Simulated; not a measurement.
An input for the program (B2O3 (Cmc2_1)):

```yaml
crystal:
  lattice:
    - [3.9086529575, -2.3092248122, 0.0]
    - [3.9086529575, 2.3092248122, 0.0]
    - [0.0, 0.0, 4.1334285]
  atoms:
    - { symbol: B, position: [0.32444873, 0.00555993, 0.43220547] }
    - { symbol: B, position: [0.67555127, 0.99444007, 0.93220547] }
    - { symbol: B, position: [0.00555993, 0.32444873, 0.93220547] }
    - { symbol: B, position: [0.99444007, 0.67555127, 0.43220547] }
    - { symbol: O, position: [0.24511893, 0.75488107, 0.49981437] }
    - { symbol: O, position: [0.75488107, 0.24511893, 0.99981437] }
    - { symbol: O, position: [0.66052302, 0.92112219, 0.58158635] }
    - { symbol: O, position: [0.33947698, 0.07887781, 0.08158635] }
    - { symbol: O, position: [0.92112219, 0.66052302, 0.08158635] }
    - { symbol: O, position: [0.07887781, 0.33947698, 0.58158635] }
kpoints:
  mp_grid: { grid: [6, 6, 6] }
hamiltonian:
  xc: lda
  pseudopotentials: { kind: paw, paw: { folder: soft_1 }, xc_functional: pbe }
scf:
  occupations: { method: fixed }
dielectric: {}
```

```sh
dft run input.yaml --threads 3 --pin off --max-ram 92160MiB --backend cuda --events-out ev --progress --plain --runs-dir out --devices 1 --max-vram 13GiB
```

Question: Estimate wall time and host memory on 1 × NVIDIA H100 80GB HBM3 (shared by 6 runs) with 3 threads of AMD EPYC 7R13 (Zen 3), shared host.

It took 32 s; on shared hardware allow 16 s to 64 s. Peak host memory was 1.6 GiB.

[Paths, hosts, dates, memory and timing lines, banners, echoed tables and standing remarks are left out of the program output.]

[Logs are printed without paths, hosts, clocks, repeated set-up lines and the standing remarks that a program may print on its own settings, such as how far it seeks lower states.]

[Runs of the session that timed out or met a known fault of the program may be left out.]

[Cells called generated may have been cut or substituted from an entry of the Crystallography Open Database or the Materials Project.]

[Hosts, paths, dates, database ids (printed as entryN), source tags and the programs' standing remarks are cut or masked in the printed files.]
